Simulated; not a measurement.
## Charge state +1 of V_O (site 1) in PdSO4 (C2/c)

Aim: the structure, spin and electronic states of V_O (site 1) in PdSO4 (C2/c) with charge +1. The model is a cell of 48 host atoms with 1 O taken out.

Program: an electronic-structure code. Level of theory: plane-wave PAW DFT, LDA and PBEsol; relaxation and single points of a defect supercell at fixed charge in a uniform background. Results are calculated unless marked as measured.

Most raw output is cut from this account.

### Step 1. The structure

The cell holds 47 atoms: 8 Pd, 8 S and 31 O. Its edges and angles: a = 9.663 Å, b = 9.355 Å, c = 9.505 Å, α = 61.6°, β = 72.9°, γ = 59.9°. It derives from PdSO4 (space group C2/c). Nearest the centre at fractional (0.646, 0.442, 0.569): S11 at 1.48 Å, Pd8 at 1.98 Å, O23 at 2.38 Å, O19 at 2.42 Å, O43 at 2.46 Å, O20 at 2.70 Å, O26 at 2.90 Å, O37 at 2.93 Å. The cell carries charge +1.

Screening for the image-charge correction: ε∞ = principal values (3.84, 4.15, 4.88), ε0 = principal values (5.25, 5.51, 6.63), computed on the host (DFPT, LDA).

The cell's shortest repeat is 9.4 Å.

Spin is on, and the cell's moment is fixed at 1 μB.

### Step 2. Relaxing the atoms, LDA

The atoms start from small random displacements. Forces are taken at the zone centre alone. The cell holds 1 electron fewer than the neutral one, with a uniform background that keeps it neutral on the whole. The electron count is odd, so at least one spin is unpaired; this run locks the moment at 1 μB.

Input file qp1_M1.relax/input.yaml:

```yaml
crystal:
  lattice:
    - [-1.42657716, 6.12807884, 7.33403618]
    - [5.839451, 0.0, 7.30859539]
    - [7.26602816, 6.12807884, -0.02544079]
  atoms:
    - { symbol: Pd, position: [0.0, 0.5, 0.25] }
    - { symbol: Pd, position: [0.0, 0.5, 0.75] }
    - { symbol: Pd, position: [0.5, 0.0, 0.25] }
    - { symbol: Pd, position: [0.5, 0.0, 0.75] }
    - { symbol: Pd, position: [0.0, 0.0, 0.25] }
    - { symbol: Pd, position: [0.0, 0.0, 0.75] }
    - { symbol: Pd, position: [0.5, 0.5, 0.25] }
    - { symbol: Pd, position: [0.5, 0.5, 0.75] }
    - { symbol: S, position: [0.16438626, 0.08561374, 0.41438626] }
    - { symbol: S, position: [0.16438626, 0.08561374, 0.91438626] }
    - { symbol: S, position: [0.66438626, 0.58561374, 0.41438626] }
    - { symbol: S, position: [0.66438626, 0.58561374, 0.91438626] }
    - { symbol: S, position: [0.33561374, 0.41438626, 0.08561374] }
    - { symbol: S, position: [0.33561374, 0.41438626, 0.58561374] }
    - { symbol: S, position: [0.83561374, 0.91438626, 0.08561374] }
    - { symbol: S, position: [0.83561374, 0.91438626, 0.58561374] }
    - { symbol: O, position: [0.16635356, 0.04505252, 0.28044555] }
    - { symbol: O, position: [0.16635356, 0.04505252, 0.78044555] }
    - { symbol: O, position: [0.66635356, 0.54505252, 0.28044555] }
    - { symbol: O, position: [0.66635356, 0.54505252, 0.78044555] }
    - { symbol: O, position: [0.03044555, 0.25814837, 0.41635356] }
    - { symbol: O, position: [0.03044555, 0.25814837, 0.91635356] }
    - { symbol: O, position: [0.53044555, 0.75814837, 0.41635356] }
    - { symbol: O, position: [0.53044555, 0.75814837, 0.91635356] }
    - { symbol: O, position: [0.33364644, 0.45494748, 0.21955445] }
    - { symbol: O, position: [0.33364644, 0.45494748, 0.71955445] }
    - { symbol: O, position: [0.83364644, 0.95494748, 0.21955445] }
    - { symbol: O, position: [0.83364644, 0.95494748, 0.71955445] }
    - { symbol: O, position: [0.46955445, 0.24185163, 0.08364644] }
    - { symbol: O, position: [0.46955445, 0.24185163, 0.58364644] }
    - { symbol: O, position: [0.96955445, 0.74185163, 0.08364644] }
    - { symbol: O, position: [0.96955445, 0.74185163, 0.58364644] }
    - { symbol: O, position: [0.18101711, 0.40693503, 0.10443972] }
    - { symbol: O, position: [0.18101711, 0.40693503, 0.60443972] }
    - { symbol: O, position: [0.68101711, 0.90693503, 0.10443972] }
    - { symbol: O, position: [0.68101711, 0.90693503, 0.60443972] }
    - { symbol: O, position: [0.35443972, 0.55760814, 0.43101711] }
    - { symbol: O, position: [0.35443972, 0.55760814, 0.93101711] }
    - { symbol: O, position: [0.85443972, 0.05760814, 0.43101711] }
    - { symbol: O, position: [0.85443972, 0.05760814, 0.93101711] }
    - { symbol: O, position: [0.31898289, 0.09306497, 0.39556028] }
    - { symbol: O, position: [0.31898289, 0.09306497, 0.89556028] }
    - { symbol: O, position: [0.81898289, 0.59306497, 0.39556028] }
    - { symbol: O, position: [0.81898289, 0.59306497, 0.89556028] }
    - { symbol: O, position: [0.14556028, 0.94239186, 0.06898289] }
    - { symbol: O, position: [0.14556028, 0.94239186, 0.56898289] }
    - { symbol: O, position: [0.64556028, 0.44239186, 0.06898289] }
  host:
    repeats: [1, 1, 1]
    atoms:
      - { symbol: Pd, position: [0.0, 0.5, 0.25] }
      - { symbol: Pd, position: [0.0, 0.5, 0.75] }
      # ... 46 more atoms of the perfect host
total_charge: 1
basis:
  ecutwfc: 420
  xc_grid: 2
hamiltonian:
  xc: lda
kpoints:
  mp_grid: { grid: [1, 1, 1] }
magnetization:
  spin_polarized: true
  initial_magnetization: 1
  spin_locking: { lock_magnetization: hard }
scf:
  occupations: { method: fixed }
  max_iter: 80
output:
  forces: true
  charged_corrections:
    epsilon: [[4.16, 0.0, -0.48], [0.0, 4.15, 0.0], [-0.48, 0.0, 4.56]]
    static_epsilon: [[5.67, 0.0, -0.63], [0.0, 5.51, 0.0], [-0.63, 0.0, 6.21]]
    defect_position: [0.643647, 0.451239, 0.564137]
relax:
  f_tol: 0.02
  max_steps: 80
  random_displacement: { seed: 2943 }
checkpoint:
  write: "../qp1_M1.relax.run"
  compress: false
  write_wavefunctions: true
  write_every: 100000
```

Run with:

```bash
> dft run input.yaml --threads 4 --pin off --max-ram 6594MiB --backend cpu --events-out ev --progress --plain --runs-dir out
```

The job ended after 89 s (4 threads of Arm Neoverse V2, shared host; peak memory 1.2 GiB; 5.7 min of CPU time).

The steps of the relaxation:

| step | energy less that of the first step (eV) | largest force component (eV/Å) |
| --- | --- | --- |
| 1 | 0.0000 | 6.4430 |
| 2 | -2.0456 | 4.0064 |
| 3 | -3.2900 | 1.0217 |
| 4 | -3.4425 | 0.7080 |
| 5 | -3.4238 | 0.7488 |
| 6 | -3.5277 | 0.1669 |
| 7 | -3.5318 | 0.3783 |
| 8 | -3.5424 | 0.0737 |
| 9 | -3.5451 | 0.0859 |
| 10 | -3.5467 | 0.0461 |
| 11 | -3.5473 | 0.0120 |
| 12 | -3.5473 | 0.0121 |

Relaxation step 5 was tried and not accepted.

The atoms that moved most (Å, from the sites as typed, ahead of the random displacement, the mean shift of all atoms taken out):

| atom | dx | dy | dz | length |
| --- | --- | --- | --- | --- |
| O19 | 0.191 | 0.348 | -0.372 | 0.544 |
| S11 | 0.276 | 0.151 | -0.172 | 0.359 |
| Pd8 | -0.234 | -0.064 | 0.238 | 0.340 |
| O43 | 0.143 | 0.166 | -0.202 | 0.298 |
| O26 | -0.162 | 0.009 | 0.162 | 0.229 |
| O38 | -0.204 | -0.096 | 0.015 | 0.226 |
| O25 | -0.082 | -0.121 | 0.157 | 0.214 |
| O37 | -0.089 | -0.126 | -0.066 | 0.167 |

The largest force component ends at 0.0121 eV/Å, within the tolerance of 0.02 eV/Å. The energy fell by 3.55 eV, counted from the randomly displaced start.

The atoms nearest to the centre after the run:

| atom | distance (Å) |
| --- | --- |
| S11 | 1.212 |
| Pd8 | 1.690 |
| O19 | 1.930 |
| O43 | 2.218 |
| O23 | 2.451 |
| O20 | 2.697 |
| O26 | 2.701 |
| O37 | 3.079 |
| S14 | 3.101 |
| O30 | 3.124 |

### Step 3. Single point

Defect states can disperse in a cell of this size, so the energy is taken again at a 2×2×2 shifted mesh, on the relaxed structure. This run also reports how far each state near the gap is spread, and the spin density at the nuclei.

The sampling is now a 2×2×2 shifted mesh.

Input file qp1_M1.point/input.yaml:

```yaml
crystal:
  checkpoint: "../qp1_M1.relax.run"
  host: checkpoint
total_charge: 1
basis:
  ecutwfc: 420
  xc_grid: 2
hamiltonian:
  xc: lda
kpoints:
  mp_grid: { grid: [2, 2, 2], shift: [0.5, 0.5, 0.5] }
magnetization:
  spin_polarized: true
  initial_magnetization: 1
  spin_locking: { lock_magnetization: hard }
scf:
  occupations: { method: fermi_dirac, width: 0.01 }
  max_iter: 80
output:
  forces: true
  eigenvalues: true
  charged_corrections:
    epsilon: [[4.16, 0.0, -0.48], [0.0, 4.15, 0.0], [-0.48, 0.0, 4.56]]
    static_epsilon: [[5.67, 0.0, -0.63], [0.0, 5.51, 0.0], [-0.63, 0.0, 6.21]]
    defect_position: [0.643647, 0.451239, 0.564137]
  eigenstates: { localisation: true }
  populations: true
  efg: {}
checkpoint:
  write: "../qp1_M1.point.run"
  compress: false
  write_wavefunctions: false
  write_every: 100000
```

Elapsed: 2.4 min, on 4 threads; peak memory 3.2 GiB; 9.3 min of CPU time.

Under LDA at a 2×2×2 shifted mesh the largest force component on this structure is 0.24 eV/Å, so it isn't at rest in these settings.

States next to the filling edge at the first k-point, on the run's own zero (eigenstates.tsv). The participation number counts the atoms that a state is spread over, of 47; bands count from 0.

| spin | band | energy (eV) | occupation | participation | largest share on | share |
| --- | --- | --- | --- | --- | --- | --- |
| down | 182 | 4.780 | 1.00 | 11.6 | Pd7 | 0.18 |
| down | 183 | 4.806 | 1.00 | 17.2 | Pd1 | 0.13 |
| down | 184 | 4.889 | 1.00 | 11.9 | Pd3 | 0.20 |
| down | 185 | 4.920 | 1.00 | 10.3 | Pd4 | 0.21 |
| down | 186 | 4.942 | 1.00 | 9.2 | Pd6 | 0.19 |
| down | 187 | 5.006 | 0.43 | 14.5 | Pd1 | 0.13 |
| down | 188 | 5.110 | 0.00 | 15.4 | Pd7 | 0.12 |
| down | 189 | 6.215 | 0.00 | 7.9 | Pd8 | 0.31 |
| down | 190 | 6.598 | 0.00 | 14.4 | Pd1 | 0.18 |
| down | 191 | 6.683 | 0.00 | 13.6 | Pd1 | 0.17 |
| down | 192 | 6.782 | 0.00 | 11.8 | Pd7 | 0.18 |
| up | 183 | 4.758 | 1.00 | 19.3 | Pd3 | 0.10 |
| up | 184 | 4.826 | 1.00 | 11.8 | Pd3 | 0.20 |
| up | 185 | 4.851 | 1.00 | 11.3 | Pd4 | 0.18 |
| up | 186 | 4.881 | 1.00 | 9.6 | Pd6 | 0.18 |
| up | 187 | 4.951 | 1.00 | 16.0 | Pd1 | 0.12 |
| up | 188 | 5.031 | 1.00 | 15.8 | Pd4 | 0.11 |
| up | 189 | 6.188 | 0.00 | 8.0 | Pd8 | 0.31 |
| up | 190 | 6.569 | 0.00 | 14.4 | Pd1 | 0.18 |
| up | 191 | 6.651 | 0.00 | 13.7 | Pd1 | 0.17 |
| up | 192 | 6.750 | 0.00 | 12.0 | Pd7 | 0.18 |
| up | 193 | 6.877 | 0.00 | 14.3 | Pd6 | 0.18 |

Löwdin populations of the atoms near the centre, and their excess over far atoms of the same element, which can also hold differences between inequivalent host sites (the log counts sites from 0):

| atom | distance from the centre (Å) | electrons | excess |
| --- | --- | --- | --- |
| S11 | 1.21 | 4.181 | 0.669 |
| Pd8 | 1.69 | 16.807 | 0.158 |
| O19 | 1.93 | 6.730 | -0.006 |
| O43 | 2.22 | 6.712 | -0.024 |
| O23 | 2.45 | 6.728 | -0.008 |
| O20 | 2.70 | 6.754 | 0.019 |
| O26 | 2.70 | 6.752 | 0.016 |
| O37 | 3.08 | 6.716 | -0.019 |

The largest moments in the atoms' spheres: Pd3 0.10, Pd7 0.08, Pd2 0.07, Pd5 0.07, Pd1 0.06, Pd6 0.06 μB.

Contact couplings A = (2/3) μ0 ge μB gN μN ρs / (2S h), for each element's most abundant magnetic isotope:

| atom | isotope | distance from the centre (Å) | contact spin density (e/Å³) | A (MHz) |
| --- | --- | --- | --- | --- |
| Pd5 | 105Pd | 5.42 | 0.757 | -23.1 |
| Pd8 | 105Pd | 1.69 | 0.736 | -22.4 |
| Pd2 | 105Pd | 4.66 | 0.670 | -20.4 |
| Pd7 | 105Pd | 3.41 | 0.589 | -18.0 |
| Pd4 | 105Pd | 4.48 | 0.576 | -17.5 |
| Pd3 | 105Pd | 4.33 | 0.517 | -15.7 |
| Pd1 | 105Pd | 3.81 | 0.448 | -13.6 |
| Pd6 | 105Pd | 3.78 | 0.295 | -9.0 |
| O23 | 17O | 2.45 | 0.0340 | -3.1 |
| S11 | 33S | 1.21 | 0.0416 | 2.1 |

### Step 4. Single point, PBEsol

PBEsol on the same structure is run to see how far the result rests on the functional, though not on the errors that semilocal functionals share; the sampling changes too, to the zone centre alone, so differences hold both changes. This run also reports how far each state near the gap is spread, and the spin density at the nuclei.

The sampling is now the zone centre alone.

qp1_M1.pbesol/input.yaml, as its differences from qp1_M1.point/input.yaml of step 3:

```diff
@@ -8,5 +8,5 @@
 hamiltonian:
-  xc: lda
+  xc: pbesol
 kpoints:
-  mp_grid: { grid: [2, 2, 2], shift: [0.5, 0.5, 0.5] }
+  mp_grid: { grid: [1, 1, 1] }
 magnetization:
@@ -29,3 +29,4 @@
 checkpoint:
-  write: "../qp1_M1.point.run"
+  read: "../qp1_M1.relax.run"
+  write: "../qp1_M1.pbesol.run"
   compress: false
```

Run time: 17 s. Hardware: 4 threads; peak memory 1.2 GiB.

Under PBEsol at the zone centre alone the largest force component on this structure is 0.34 eV/Å, so it isn't at rest in these settings.

Under PBEsol at the zone centre alone, the highest filled state is spin down, spread over 13 of 47 atoms, and the lowest empty one, 0.08 eV above it, is spin down, spread over 16 of 47 atoms.

The largest moments in the atoms' spheres: Pd7 0.09, Pd3 0.09, Pd2 0.07, Pd6 0.06, Pd5 0.06, Pd4 0.05 μB.

Contact couplings A = (2/3) μ0 ge μB gN μN ρs / (2S h), for each element's most abundant magnetic isotope:

| atom | isotope | distance from the centre (Å) | contact spin density (e/Å³) | A (MHz) |
| --- | --- | --- | --- | --- |
| Pd5 | 105Pd | 5.42 | 0.928 | -28.3 |
| Pd4 | 105Pd | 4.48 | 0.820 | -25.0 |
| Pd8 | 105Pd | 1.69 | 0.804 | -24.5 |
| Pd7 | 105Pd | 3.41 | 0.665 | -20.3 |
| Pd1 | 105Pd | 3.81 | 0.646 | -19.7 |

From the caveats of place-levels on the LDA run of this state at a 2×2×2 shifted mesh, each cut to its opening words:

- charge +1 (1 μB): how wide its charge is, is not read beside other atoms or cores, and a band state would take no correction
- charge +1 (1 μB): a band-filling correction moves a carrier to the host's band edge, which changes its energy by -0.450 eV
- charge +1 (1 μB): the host's ions (past the first shell or, of a walk that freed a part, those that it held) aren't shown at rest: they stand up to 0.563 Å off their sites, 6.05 [...]
- charge +1 (1 μB): its displacements don't fall off away from the defect: farther atoms stand 0.085 Å off the host's places
- charge +1 (1 μB): its moments are held at its close (magnetization.spin_locking), by a field of 0.014 eV a Bohr magneton, and its energy and levels are of the state that this [...]

### Step 5. Outcome

| Quantity | Value |
| --- | --- |
| charge | +1 |
| total moment | 1.00 μB, locked in the input |
| energy gained in the first finished relaxation of this state as set up | 3.55 eV, from the randomly displaced start |
| largest displacement from the ideal sites (LDA) | 0.54 Å |
| atoms nearest to the centre (LDA) | S 1.21, Pd 1.69, O 1.93, O 2.22, O 2.45, O 2.70, O 2.70 Å |
| states at the filling edge (LDA, 2×2×2 shifted mesh) | filled in part |
| largest moment in an atom's sphere (LDA, 2×2×2 shifted mesh) | 0.10 μB on Pd3 |
| highest filled state at the first k-point (PBEsol, zone centre alone) | spin down, spread over 13 of 47 atoms |
| lowest empty state at the first k-point (PBEsol, zone centre alone) | 0.08 eV above it, spin down, spread over 16 of 47 atoms |
| largest moment in an atom's sphere (PBEsol, zone centre alone) | 0.09 μB on Pd7; 1 other comes within a tenth of that |

What this shows: At charge +1 the cell relaxes by 3.55 eV from its start (a figure that depends in part on that start) in its first finished relaxation; after the last one (LDA) atoms stand up to 0.54 Å from the ideal sites; at the first k-point (PBEsol, zone centre alone) the highest filled state is spread over 13 of 47 atoms and the lowest empty one lies 0.08 eV above it. place-levels (LDA) holds charge +1 at 1 μB, and puts (+2/+1) at 0.00 eV (with band filling) and (+1/0) at 0.00 eV (with band filling) above the valence top, with a gap of 1.25 eV. The energy fell by 3.547 eV from the randomly displaced start; against the sites as typed, O19 ends farthest off, by 0.54 Å, once the mean shift is taken out. Under LDA at a 2×2×2 shifted mesh the largest force component on this structure is 0.24 eV/Å, so it isn't at rest in these settings. Under LDA at a 2×2×2 shifted mesh, some levels at the filling edge are filled in part, under a smearing of 0.01 eV. Under LDA at a 2×2×2 shifted mesh, the place-levels run that reads this state adds a band-filling term of -0.45 eV, which it does where it finds carriers beyond a band edge of the host. Under LDA the spin or a carrier reads as spread out; as far as it is, those hyperfine couplings shrink as the cell grows and aren't those of a centre alone. Under PBEsol at the zone centre alone, the place-levels run that reads this state adds a band-filling term of -0.38 eV, which it does where it finds carriers beyond a band edge of the host. Under PBEsol the spin or a carrier reads as spread out; as far as it is, those hyperfine couplings shrink as the cell grows and aren't those of a centre alone. Keep in mind (LDA results): LDA makes the gap too small and tends to spread out bound carriers; spin–orbit coupling, which can matter with heavy atoms, is left out; force components of up to 0.24 eV/Å remain in a run at the final settings.

[Logs are printed without paths, hosts, clocks, repeated set-up lines and the standing remarks that a program may print on its own settings, such as how far it seeks lower states.]

[Hosts, paths, dates, database ids (printed as entryN), source tags and the programs' standing remarks are cut or masked in the printed files.]

[A defect's name tells the site on which it was built; relaxed atoms can leave that site.]

[For some hosts the program warned that the k-mesh of the response run may be too coarse for force constants and the static dielectric constant; such warnings are not shown here.]
